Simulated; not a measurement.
# Ga_i (4-fold void) (+1) in a 54-atom cell of GaN (F-43m), part 2 of 2

How does the lattice of GaN (F-43m) respond to Ga_i (4-fold void) at charge +1, and which states lie at the filling edge? The model is a cell of 54 host atoms with 1 Ga put in.

Plane-wave PAW DFT, r2SCAN; relaxation and single points of a defect supercell at fixed charge in a uniform background.

So far: Starting point; Relaxation, r2SCAN.

**3. Single point**

Level of this step: plane-wave PAW DFT, r2SCAN; single point of a charged defect supercell on the structure relaxed with r2SCAN; PAW set soft_1.

This run also reports how far each state near the gap is spread.

qp1.point/input.yaml reads:

```yaml
crystal:
  checkpoint: "../qp1.relax.run"
  host: checkpoint
total_charge: 1
basis:
  ecutwfc: 500
  xc_grid: 2
hamiltonian:
  xc: r2scan
  pseudopotentials: { kind: paw, paw: { folder: soft_1 } }
kpoints:
  mp_grid: { grid: [2, 2, 2], shift: [0.5, 0.5, 0.5] }
scf:
  occupations: { method: fixed }
  max_iter: 80
output:
  forces: true
  eigenvalues: true
  charged_corrections:
    epsilon: 6.0
    static_epsilon: 10.56
    defect_position: [0.166667, 0.833333, 0.833333]
  eigenstates: { localisation: true }
  populations: true
  band_densities: [{ bands: [v1, v1] }, { bands: [c1, c1] }]
  write_density: true
  write_potential: true
  volumetric_format: npy
  elf: true
checkpoint:
  read: "../qp1.relax.run"
  write: "../qp1.point.run"
  compress: false
  write_wavefunctions: false
  write_every: 100000
```

Run with:

```console
$ dft run input.yaml --threads 4 --pin off --max-ram 15073MiB --backend cpu --events-out ev --progress --plain --runs-dir out
```

Numbers of over 12 decimals in the logs are rounded to 6 here.

The log of the run:

```text
[...]
crystal.checkpoint: the structure is that of <dir>, a `relax` run, at its step 6: its result, under r2scan at a charge of 1 e; 55 atoms read, 0 with a starting moment; crystal.structure_sha256 for this input is
[...]
Crystal: 55 atoms, lattice volume = 614.353 Å³
Basis set: ecut = 500 eV, 15593 PW (Γ), exchange–correlation on 144×144×144 points (8 copies of the dense FFT grid, shifted against one another)
Bands: 304, of which v1, the nominal top of the filled ones, is band 249 counted from 1 (248 counted from 0)
Symmetry: 1 space group operations
[...]
k-points: 4 of 8 (time reversal used)
[...]
Stability of the state it starts from, as read at its close in the unpolarized treatment: not read negative (Ritz values of 1 − χ₀K, real part plus size of imaginary part, from 1.0 to 1.9, by its mixing steps under no symmetry)
[...]
SCF iter   1: F=—  HF=-116555.286019 eV  |F-HF|=—  |Δ(HF+E_count)|=         —  Δρ=1.14e-6  dr2=7.00e-9  dr2_τ=8.01e-10  ethr=4.45e-12  ⟨swp⟩=3.0  Hψ=2995  notcnv=0
[...]
SCF iter   2: F=-116555.286019 eV  HF=-116555.286019 eV  |F-HF|=1.99e-9  |Δ(HF+E_count)|=   3.51e-9  Δρ=7.32e-7  dr2=3.18e-9  dr2_τ=5.57e-11  ethr=1.41e-12  ⟨swp⟩=6.0  Hψ=6177  notcnv=0
SCF 1 converged in 2 iterations: F = -116555.286019 eV  dr2 = 3.18e-9
[...]
SCF converged after 2 iterations
Free energy (F): -116555.286019 eV
[...]
Internal energy: -116555.286019 eV  (E = F + TS)
E sigma→0 (E₀):  -116555.286019 eV
Fermi energy:    13.247660 eV
[...]
--- Forces (eV/Å), atoms counted from 1 ---
  atom   1  Ga     0.00038399    -0.00230332     0.00292120
  atom   2  N      0.00199892    -0.00131378    -0.00112055
  [... 2 atoms left out ...]
  atom   5  Ga     0.00177607     0.00684298     0.00046578
  atom   6  N      0.00354258     0.00034508     0.00109044
  [... 6 atoms left out ...]
  atom  13  Ga    -0.00009270    -0.00323894    -0.00057676
  atom  14  N     -0.00654346    -0.00139971     0.00249515
  [... 3 atoms left out ...]
  atom  18  N      0.00287777     0.00525278    -0.00594823
  [... 4 atoms left out ...]
  atom  23  Ga     0.00499047    -0.00401884    -0.00089757
  [... 7 atoms left out ...]
  atom  31  Ga    -0.00106340     0.00034527     0.00116028
  [... 3 atoms left out ...]
  atom  35  Ga     0.00352405     0.00281398     0.00395915
  atom  36  N      0.00124200     0.00249421    -0.01030064
  [... 18 atoms left out ...]
  atom  55  Ga    -0.00485528    -0.01180923     0.00711293
  max |Σ_I F_I| component: 2.46e-3 eV/Å
--- Charged-cell corrections in eV (Makov–Payne, q = +1.000 e, ε = 6.000 of the electrons, 10.560 with the ions) ---
[...]
E_corr1          = +0.407697  (monopole, q²α_M/2εL)
  F Makov-Payne    = n/a  (the rows are of the electrons' constant alone; dft place-levels tells what screens the charge)
[...]
--- Band table (eV) ---
[...]
[... further k-points left out ...]
--- Löwdin populations: 55 sites ---
  site symbol       q [e]
     0     Ga     12.1600
     1      N      5.8014
  [... 2 atoms left out ...]
     4     Ga     12.1614
     5      N      5.7939
  [... 6 atoms left out ...]
    12     Ga     12.1631
    13      N      5.7943
  [... 3 atoms left out ...]
    17      N      5.7960
  [... 4 atoms left out ...]
    22     Ga     12.1595
  [... 7 atoms left out ...]
    30     Ga     12.1607
  [... 3 atoms left out ...]
    34     Ga     12.1623
    35      N      5.7942
  [... 18 atoms left out ...]
    54     Ga     12.2952
  spilling = 0.001743 (of n_electrons = 498.000000)
--- Band densities, each state counted as filled ---
  window                                       electrons  max residual (eV)  cut levels
  bands: [v1, v1]                               2.000000             1.2e-9           0
  bands: [c1, c1]                               2.000000             2.2e-5           0
```

The job ended after 46 s (4 threads of Arm Neoverse V2, shared host; peak memory 4.3 GiB).

From eigenstates.tsv, first k-point; energies on the run's zero. The participation number counts the atoms that a state is spread over, of 55; bands count from 0.

```csv
spin,band,energy (eV),occupation,participation,largest share on,share
both,243,9.019,2.00,30.2,N12,0.05
both,244,9.245,2.00,35.6,N52,0.05
both,245,9.245,2.00,35.7,N48,0.05
both,246,9.709,2.00,33.0,N40,0.05
both,247,9.709,2.00,33.0,N44,0.06
both,248,12.357,2.00,43.5,Ga55,0.05
both,249,13.714,0.00,27.4,Ga55,0.12
both,250,14.054,0.00,36.6,Ga55,0.06
both,251,14.064,0.00,36.7,Ga55,0.06
both,252,14.072,0.00,37.2,Ga55,0.06
both,253,14.530,0.00,47.3,Ga17,0.05
```

Under r2SCAN at the first k-point of a 2×2×2 shifted mesh, the highest filled state is spread over 43 of 55 atoms, and the lowest empty one, 1.36 eV above it, is spread over 27 of 55 atoms.

Valence electrons by atom (Löwdin), nearest atoms first, with the excess over far atoms of the same element, which can also hold differences between inequivalent host sites (the log counts sites from 0):

```csv
atom,distance from the centre (Å),electrons,excess
Ga55,0.01,12.295,0.135
N6,1.95,5.794,-0.006
N36,1.95,5.794,-0.005
N14,1.97,5.794,-0.005
N18,1.98,5.796,-0.003
Ga35,2.45,12.162,0.002
Ga23,2.46,12.159,0.000
Ga5,2.46,12.161,0.002
```

Smooth density of the highest filled band in the ac plane at fractional y = 0.833, through the centre, with atoms of Ga within 0.45 Å of it.

Ten even steps from '_' (-0.11 Å⁻³) to '@' (0.03 Å⁻³), each cell a mean:
```
%%########%%%%%%%%##############################%%%%%%
@@@@%%%%%%%%%%%%%%%%############################%%%%%%
%%@@@@%%%%@@@@%%%%%%##############################%%%%
%%%%@@##__++@@%%######################################
####%%%%**++%%%%######################################
%%@@%%%%@@@@@@%%##%%%%%%##############################
%%@@@@%%%%@@@@%%##%%@@%%####%%%%######%%%%######%%####
##%%%%%%##%%@@%%%%##%%%%####%%%%%%##############%%%%%%
%%##########%%%%%%##########%%%%%%%%############%%%%%%
%%%%########%%%%%%%%########%%%%%%%%##############%%%%
%%%%############%%############%%%%%%################%%
######################################################
######################################################
##%%##################################################
##%%%%################################%%%%############
######################################################
################################################%%%%%%
%%##############################################%%%%%%
%%%%############################################%%%%%%
%%##################################################%%
######################################################
%%%%%%################################################
%%@@@@%%############%%################################
##%%@@%%####%%##################################%%%%##
```
Columns run along a (9.5 Å), rows up along c (9.5 Å). Atoms in or near the plane, at fractional coordinates: Ga at (0.17, 0.83).

Smooth density of the lowest empty band in the ac plane at fractional y = 0.833, through the centre, with atoms of Ga within 0.45 Å of it.

Ten even steps from '_' (-3.31 × 1e-2 Å⁻³) to '@' (2.99 × 1e-2 Å⁻³), each cell a mean:
```
****++++**##****++++++++++++++******++++++++++++******
########%%@@%%##**++++++++++++++****++++++++++++++**##
####%%##**@@@@%%**++++++++++++++++**++++++++++++++++**
****##**__--%%%%**++++++++++++++++++++++++++++++++++++
++++****++==####**++++++++++++++++++++++++++++++++++++
++**++++**####**++****++++++++++++++++++++++++++++++++
++****++**######++**##**++++++++++++++++++++++++++++++
++++++++++**####**++++**++++******++++++++++++++******
**++++++++********++++++++++********++++++++++++******
**++++++++++********++++++++********++++++++++++++****
++++++++++++++++++++++++++++++******++++++++++++++++**
++++++++++++++++++++++++++++++++++++++++++++++++++++++
++++++++++++++++++++++++++++++++++++++++++++++++++++++
++++++++++++++++++++++++++++++++++++++++++++++++++++++
++++++++++++++++++++++++++++++++++++++++++++++++++++++
++++++++++++++++++++++++++++++++++++++++++++++++++++++
++++++++++++******++++++++++++******++++++++++++******
**++++++++++******++++++++++++******++++++++++++******
**++++++++++++++**++++++++++++++++**++++++++++++******
**++++++++++++++++++++++++++++++++++++++++++++++++++**
++++++++++++++++++++++++++++++++++++++++++++++++++++++
****++++++++++++++++++++++++++++++++++++++++++++++++++
**##**++++++++++++++++++++++++++++++++++++++++++++++++
++++**++++++++++++++++++++++++++++++++++++++++++++**++
```
Columns run along a (9.5 Å), rows up along c (9.5 Å). Atoms in or near the plane, at fractional coordinates: Ga at (0.17, 0.83).

Valence density in the ac plane at fractional y = 0.833, through the centre, with atoms of Ga within 0.45 Å of it. It is the smooth field of the valence electrons, not physical close to the nuclei.

Ten steps, logarithmic in the rise over the least value, from '0' (0 e/Å³) to '9' (39 e/Å³), each cell a mean:
```
011110000011110000011100000
011221000000000000000000000
013663100000000000000000000
012798411000000000000000000
111488521110000001110000001
222124311222100001222100001
232211111232200001233200001
122210000122210000122210000
011100000011110000011110000
000000000000000000000000000
000000000000000000000000000
000000000000000000000000000
110000001110000001110000001
222100001222100001222100001
233200001233200001233200001
122210000122210000122210000
011110000011110000011110000
000000000000000000000000000
000000000000000000000000000
000000000000000000000000000
110000001111000001110000001
222100001222100001222100001
232100001233210001232100001
122210000122210000122210000
```
Columns run along a (9.5 Å), rows up along c (9.5 Å). Atoms in or near the plane, at fractional coordinates: Ga at (0.17, 0.83).

From the caveats of place-levels on the r2SCAN run of this state at a 2×2×2 shifted mesh, each cut to its opening words:

- charge +1: it parts from the run at its places by a charge that spreads by about 2.4 Å along one vector (1.3 Å or more is wide), by its potential at epsilon 6, taken for [...]
- charge +1: a band-filling correction moves a carrier to the host's band edge, which changes its energy by -0.405 eV

**4. Summary of results**

| Property | Result |
| --- | --- |
| charge | +1 |
| total moment | none, the run has no spin polarisation |
| energy gained in the first finished relaxation of this state as set up | 3.87 eV, from the start as set up |
| largest displacement from the places given at the start | 0.21 Å |
| neighbours of Ga55 | N 1.96, N 1.96, N 1.96, N 1.97, Ga 2.45, Ga 2.45, Ga 2.46, Ga 2.46, Ga 2.47, Ga 2.47 Å |
| highest filled state at the first k-point | spread over 43 of 55 atoms |
| lowest empty state at the first k-point | 1.36 eV above it, spread over 27 of 55 atoms |

In words: At charge +1 the cell relaxes by 3.87 eV from its start (a figure that depends in part on that start) in its first finished relaxation; after the last one (r2SCAN) atoms stand up to 0.21 Å from the places given at the start; at the first k-point the highest filled state is spread over 43 of 55 atoms and the lowest empty one lies 1.36 eV above it. place-levels (r2SCAN) holds charge +1 at 0 μB (lowest) and 2 μB (0.45 eV over the lowest), and puts (+2/+1) at 2.22 eV (with band filling) (no change of the lowest state) and (+1/0) at 2.36 eV (with band filling) above the valence top, with a gap of 2.17 eV. The energy fell by 3.874 eV from the randomly displaced start; against the sites as typed, Ga1 ends farthest off, by 0.21 Å, once the mean shift is taken out. Against a neutral run at the same places, place-levels reads the difference in charge as wide (2.43 Å where it is widest against the cell, wide from 1.35 Å); the carrier so read can be that of either run. Under r2SCAN at a 2×2×2 shifted mesh, the place-levels run that reads this state adds a band-filling term of -0.40 eV, which it does where it finds carriers beyond a band edge of the host. Limits: r2SCAN makes the gap too small and tends to spread out bound carriers.

[Logs are printed without paths, hosts, clocks, repeated set-up lines and the standing remarks that a program may print on its own settings, such as how far it seeks lower states.]

[Hosts, paths, dates, database ids (printed as entryN), source tags and the programs' standing remarks are cut or masked in the printed files.]

[A defect's name tells the site on which it was built; relaxed atoms can leave that site.]

[For some hosts the program warned that the k-mesh of the response run may be too coarse for force constants and the static dielectric constant; such warnings are not shown here.]
